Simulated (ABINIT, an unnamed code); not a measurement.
# A GW chain in ABINIT: AlP (P6_3mc), part 3 of 3

Wanted: ground state, empty states, screening and self-energy for AlP (P6_3mc).

ABINIT 10.8.3.22 (patched build); LDA and many-body steps on it, plane waves. Known limits of the many-body steps: not at the basis limit; coarse k mesh.

So far. Step 3 (Bands along the symmetry lines): The gap is 1.808 eV, as in the run before at this level. Step 4 (Empty states on the mesh, 3×3×2 mesh, 212 bands): On this mesh the gap is 2.102 eV. The earlier step found 1.808 eV, so this mesh misses an edge.

**5. Screening, 3×3×2 mesh, 194 bands, screening to 176.9 eV**

The RPA dielectric matrix is built and inverted for each q.

This step: RPA screening on LDA, plane waves, norm-conserving pseudopotentials.

run.abi

```
acell 3*1.0 Angstrom
rprim 
  3.863482788917 0.000000000021 0.000000000000
  -1.931741394477 3.345874242275 0.000000000000
  0.000000000000 0.000000000000 6.341443150000
ntypat 2
znucl 13 15
natom 4
typat 1 1 2 2
xred 
  0.333333333333 0.666666666667 0.000069000000
  0.666666666667 0.333333333333 0.500069000000
  0.333333333333 0.666666666667 0.374931000000
  0.666666666667 0.333333333333 0.874931000000
pp_dirpath "pseudos"
pseudos "Al.upf, P.upf"
ecut 18
ngkpt 3 3 2
nshiftk 1
shiftk 0 0 0
kptopt 1
chksymbreak 0
istwfk *1
occopt 1
irdwfk 1
optdriver 3
nband 194
ecuteps 6.5
inclvkb 2
awtr 1
symchi 1
indata_prefix "in"
outdata_prefix "out"
tmpdata_prefix "tmp"
```

Command:

```console
abinit run.abi > log
```

Numbers of over 12 decimals in the logs are rounded to 6 here.

Log:

```text
.Version 10.8.3.22 of ABINIT. v10.8.2 released Aug 2026.

 Symmetries : space group P6_3 m c (#186); Bravais hP (primitive hexag.)
[... echo of the input left out ...]
== DATASET  1 ==================================================================
-   mpi_nproc: 1, omp_nthreads: -1 (-1 if OMP is not activated)

--- !DatasetInfo
iteration_state: {dtset: 1, }
dimensions: {natom: 4, nkpt: 6, mband: 194, nsppol: 1, nspinor: 1, nspden: 1, mpw: 2040, }
cutoff_energies: {ecut:  18.0, pawecutdg:  -1.0, }
electrons: {nelect:   1.60000000E+01, charge:   0.00000000E+00, occopt:   1.00000000E+00, tsmear:   1.00000000E-02, }

 SCREENING: Calculation of the susceptibility and dielectric matrices

 Based on a program developped by R.W. Godby, V. Olevano, G. Onida, and L. Reining.
 Incorporated in ABINIT by V. Olevano, G.-M. Rignanese, and M. Torrent.
.Using double precision arithmetic ; gwpc =  8

[... cell and pseudopotentials left out ...]
--------------------------------------------------------------------------------

 ==== K-mesh for the wavefunctions ====
 Number of points in the irreducible wedge :     6
[... list of points left out ...]
 Together with 12 symmetry operations and time-reversal symmetry
 yields    18 points in the full Brillouin Zone.

 ==== Q-mesh for the screening function ====
 Number of points in the irreducible wedge :     6
[... list of points left out ...]
 Together with 12 symmetry operations and time-reversal symmetry
 yields    18 points in the full Brillouin Zone.

 setmesh: FFT mesh size selected  =    20x   20x   40
          total number of points  =        16000

 vcoul_init : cutoff-mode = AUXILIARY_FUNCTION
 q-points for optical limit:   1
     1)      0.000010    0.000020    0.000030

- screening: taking advantage of time-reversal symmetry
- Maximum band index for partially occupied states nbvw = 8
- Remaining bands to be divided among processors   nbcw = 186
- Number of bands treated by each node ~186

 Number of electrons calculated from density =   16.0000; Expected =   16.0000
 average of density, n =  0.028923
 r_s =    2.0209
 omega_plasma =   16.4051 [eV]

 calculating chi0 at frequencies [eV] :
  1    0.000000E+00    0.000000E+00
  2    0.000000E+00    1.640510E+01

--------------------------------------------------------------------------------
  q-point number  1        q = ( 0.000000, 0.000000, 0.000000) [r.l.u.]
--------------------------------------------------------------------------------
[... chi0 elements left out ...]
 For q-point:  0.000010 0.000020 0.000030
  dielectric constant =  11.8541
  dielectric constant without local fields =  13.5583

  Average fulfillment of the sum rule on Im[epsilon] for q-point    1 :     88.71  [%]
[... wings left out ...]
  q-point number  2        q = ( 0.333333, 0.000000, 0.000000) [r.l.u.]
--------------------------------------------------------------------------------
[... chi0 elements left out ...]
  Average fulfillment of the sum rule on Im[epsilon] for q-point    2 :     89.86  [%]

 [... 4 further q-points ...]
```

Numbers from this step:

| Quantity | Value |
| --- | --- |
| ε∞ with local fields, on this mesh, along the program's q direction | 11.85 |
| the same without local fields | 13.56 |
| plasma frequency | 16.41 eV |
| plane waves in the screening matrix | 427 |

Local fields lower ε∞ by 13 %. On a Γ-centred mesh this coarse the value itself is usually too large, while a short band sum pulls it down.

**6. Self-energy, 3×3×2 mesh, 194 bands, screening to 176.9 eV**

The self-energy is evaluated for the states that the input lists, and the levels follow from it, in one-shot runs by the linearised quasiparticle equation.

This step: G0W0 on LDA, plane waves, norm-conserving pseudopotentials.

Edit run.abi of step 5 so:

```diff
@@ -25,8 +25,17 @@
 irdwfk 1
-optdriver 3
+optdriver 4
 nband 194
+gwcalctyp 0
+ecutsigx 18
+symsigma 1
+nkptgw 2
+kptgw 
+  0.0000000000 0.0000000000 0.0000000000
+  0.3333333333 0.3333333333 0.0000000000
+bdgw 
+  7 10
+  6 11
 ecuteps 6.5
-inclvkb 2
-awtr 1
-symchi 1
+irdscr 1
+ppmodel 1
 indata_prefix "in"
```

Command:

```console
abinit run.abi > log
```

Log:

```text
.Version 10.8.3.22 of ABINIT. v10.8.2 released Aug 2026.

 Symmetries : space group P6_3 m c (#186); Bravais hP (primitive hexag.)
[... echo of the input left out ...]
== DATASET  1 ==================================================================
-   mpi_nproc: 1, omp_nthreads: -1 (-1 if OMP is not activated)

--- !DatasetInfo
iteration_state: {dtset: 1, }
dimensions: {natom: 4, nkpt: 6, mband: 194, nsppol: 1, nspinor: 1, nspden: 1, mpw: 2040, }
cutoff_energies: {ecut:  18.0, pawecutdg:  -1.0, }
electrons: {nelect:   1.60000000E+01, charge:   0.00000000E+00, occopt:   1.00000000E+00, tsmear:   1.00000000E-02, }

 SIGMA: Calculation of the GW corrections

 Based on a program developped by R.W. Godby, V. Olevano, G. Onida, and L. Reining.
 Incorporated in ABINIT by V. Olevano, G.-M. Rignanese, and M. Torrent.
.Using double precision arithmetic ; gwpc =  8

[... cell and pseudopotentials left out ...]
--------------------------------------------------------------------------------

 ==== K-mesh for the wavefunctions ====
 Number of points in the irreducible wedge :     6
[... list of points left out ...]
 Together with 12 symmetry operations and time-reversal symmetry
 yields    18 points in the full Brillouin Zone.

 ==== Q-mesh for screening function ====
 Number of points in the irreducible wedge :     6
[... list of points left out ...]
 Together with 12 symmetry operations and time-reversal symmetry
 yields    18 points in the full Brillouin Zone.

 vcoul_init : cutoff-mode = AUXILIARY_FUNCTION
 q-points for optical limit:   1
     1)      0.000010    0.000020    0.000030
 setmesh: FFT mesh size selected  =    27x   27x   48
          total number of points  =        34992

 Number of electrons calculated from density =   16.0000; Expected =   16.0000
 average of density, n =  0.028923
 r_s =    2.0209
 omega_plasma =   16.4051 [eV]

 === KS Band Gaps ===
  >>>> For spin  1
   Minimum direct gap =   2.2566 [eV], located at k-point      :   0.0000  0.0000  0.0000
   Fundamental gap    =   2.1020 [eV], Top of valence bands at :   0.0000  0.0000  0.0000
                                       Bottom of conduction at :   0.3333  0.3333  0.0000
 SIGMA fundamental parameters:
 PLASMON POLE MODEL  1
 number of plane-waves for SigmaX                 1985
 number of plane-waves for SigmaC and W            427
 number of plane-waves for wavefunctions          1985
 number of bands                                   194
 number of independent spin polarizations            1
 number of spinorial components                      1
 number of k-points in IBZ                           6
 number of q-points in IBZ                           6
 number of symmetry operations                      12
 number of k-points in BZ                           18
 number of q-points in BZ                           18
 number of frequencies for dSigma/dE                 9
 frequency step for dSigma/dE [eV]                0.25
 number of omega for Sigma on real axis              0
 max omega for Sigma on real axis  [eV]           0.00
 zcut for avoiding poles [eV]                     0.10

 EPSILON^-1 parameters (SCR file):
 dimension of the eps^-1 matrix on file            427
 dimension of the eps^-1 matrix used               427
 number of plane-waves for wavefunctions          1985
 number of bands                                   194
 number of q-points in IBZ                           6
 number of frequencies                               2
 number of real frequencies                          1
 number of imag frequencies                          1

 matrix elements of self-energy operator (all in [eV])

 Perturbative Calculation

--- !SelfEnergy_ee
iteration_state: {dtset: 1, }
kpoint     : [   0.000,    0.000,    0.000, ]
spin       : 1
KS_gap     :    2.257
QP_gap     :    3.238
Delta_QP_KS:    0.981
data: !SigmaeeData |
     Band     E0 <VxcDFT>   SigX SigC(E0)      Z dSigC/dE  Sig(E)    E-E0       E
        7   4.125 -11.863 -14.118   1.433   0.766  -0.306 -12.492  -0.629   3.496
        8   4.125 -11.863 -14.118   1.433   0.766  -0.306 -12.492  -0.629   3.496
        9   6.382  -9.607  -5.102  -4.056   0.783  -0.277  -9.255   0.352   6.733
       10   7.173 -10.176  -5.506  -4.286   0.779  -0.284  -9.877   0.299   7.472

--- !SelfEnergy_ee
iteration_state: {dtset: 1, }
kpoint     : [   0.333,    0.333,    0.000, ]
spin       : 1
KS_gap     :    4.560
QP_gap     :    5.482
Delta_QP_KS:    0.923
data: !SigmaeeData |
     Band     E0 <VxcDFT>   SigX SigC(E0)      Z dSigC/dE  Sig(E)    E-E0       E
        6   1.501 -10.566 -13.352   1.977   0.757  -0.322 -11.178  -0.612   0.889
        7   1.501 -10.566 -13.352   1.977   0.757  -0.322 -11.178  -0.612   0.889
        8   1.667 -10.640 -13.428   1.933   0.757  -0.322 -11.287  -0.647   1.020
        9   6.227  -8.291  -4.201  -3.744   0.796  -0.256  -8.015   0.276   6.503
       10  10.133 -10.702  -5.455  -4.795   0.762  -0.313 -10.358   0.344  10.477
       11  10.133 -10.702  -5.455  -4.795   0.762  -0.313 -10.358   0.344  10.477

== END DATASET(S) ==============================================================
================================================================================

 -outvars: echo values of variables after computation  --------
           etotal      0.0000000000E+00
            nband         194
             nkpt           6
          spgroup         186
 [... the other variables as echoed above ...]

 Calculation completed.
```

This step gave:

```
G0W0 gap on the points computed              : 3.007 eV
starting gap on the mesh                     : 2.102 eV
k of the valence top                         : 0, 0, 0
k of the conduction bottom                   : 0.3333, 0.3333, 0
Z at the valence top                         : 0.766
Z at the conduction bottom                   : 0.796
least direct G0W0 gap on the computed points : 3.237 eV
```

The gap on the mesh goes from 2.10 eV to 3.01 eV, a correction of +0.90 eV. The start differs from the 1.81 eV found before because the two sample other k points.

Limits: finite bands, cutoff and mesh; coarse k mesh. v1 is the top filled band, c1 the lowest empty one. The levels before and after the correction (eV, zero at the valence-band top of each column):

|  | conduction bottom | valence top |
| --- | --- | --- |
| Kohn-Sham | 2.10 | 0.00 |
| G0W0 | 3.01 | 0.00 |

|  | level | energy (eV) |
| --- | --- | --- |
| Kohn-Sham | Γ v2-v1 | 0.000 |
| Kohn-Sham | Γ c1 | 2.257 |
| Kohn-Sham | Γ c2 | 3.048 |
| Kohn-Sham | (0.333 0.333 0) v3-v2 | -2.624 |
| Kohn-Sham | (0.333 0.333 0) v1 | -2.458 |
| Kohn-Sham | (0.333 0.333 0) c1 | 2.102 |
| Kohn-Sham | (0.333 0.333 0) c2-c3 | 6.008 |
| G0W0 | Γ v2-v1 | 0.000 |
| G0W0 | Γ c1 | 3.237 |
| G0W0 | Γ c2 | 3.976 |
| G0W0 | (0.333 0.333 0) v3-v2 | -2.607 |
| G0W0 | (0.333 0.333 0) v1 | -2.476 |
| G0W0 | (0.333 0.333 0) c1 | 3.007 |
| G0W0 | (0.333 0.333 0) c2-c3 | 6.981 |

**8. Results**

```
LDA gap                              : 1.81 eV, indirect
G0W0 gap on the mesh                 : 3.01 eV
G0W0 gap over the zone (rigid shift) : 2.71 eV
GW settings                          : 3×3×2 mesh, 194 bands, screening to 176.9 eV, Godby-Needs plasmon pole
known limits                         : not at the basis limit; coarse k mesh
```

In words: G0W0 moves the gap on the mesh from 2.10 eV to 3.01 eV (+0.90 eV), with Z of 0.77 and 0.80 at the edges. The mesh misses the band edges by 0.29 eV in all; a rigid shift gives 2.71 eV for the zone. Local fields lower the RPA ε∞ on this mesh from 13.56 to 11.85; a Γ-centred mesh this coarse tends to raise both, most where the direct gap is narrow, while a short band sum lowers them. Only 2 of the mesh's irreducible points were corrected, so a valley elsewhere could overtake. Bands and cutoff are finite, so the gap is not at the basis limit. The miss can reach some tenths of an eV and take either sign; the mesh is an error of its own. In the G0W0 run levels were corrected at 2 k points alone, so a gap called «on the mesh» is the least over those, and an edge elsewhere would be missed. A denser mesh or path gives a starting gap of 1.81 eV: the GW mesh misses a band edge, so its gaps are not the fundamental one. The 3×3×2 mesh is coarse for this cell, which bears on the long-range parts of exchange and screening.

[Paths, hosts, dates, memory and timing lines, banners, echoed tables and standing remarks are left out of the program output.]

[Logs are printed without paths, hosts, clocks, repeated set-up lines and the standing remarks that a program may print on its own settings, such as how far it seeks lower states.]

[Runs of the session that timed out or met a known fault of the program may be left out.]

[Hosts, paths, dates, database ids (printed as entryN), source tags and the programs' standing remarks are cut or masked in the printed files.]

[G0W0 gaps are taken among the corrected bands and points alone; a level outside them can change the order at an edge.]

[Where the unnamed code stands beside ABINIT at settings called matched, ABINIT's density can come from a denser mesh and the files from another edition; pairs whose starting gaps differed by over 0.03 eV were left out, so agreement reads better than it is.]
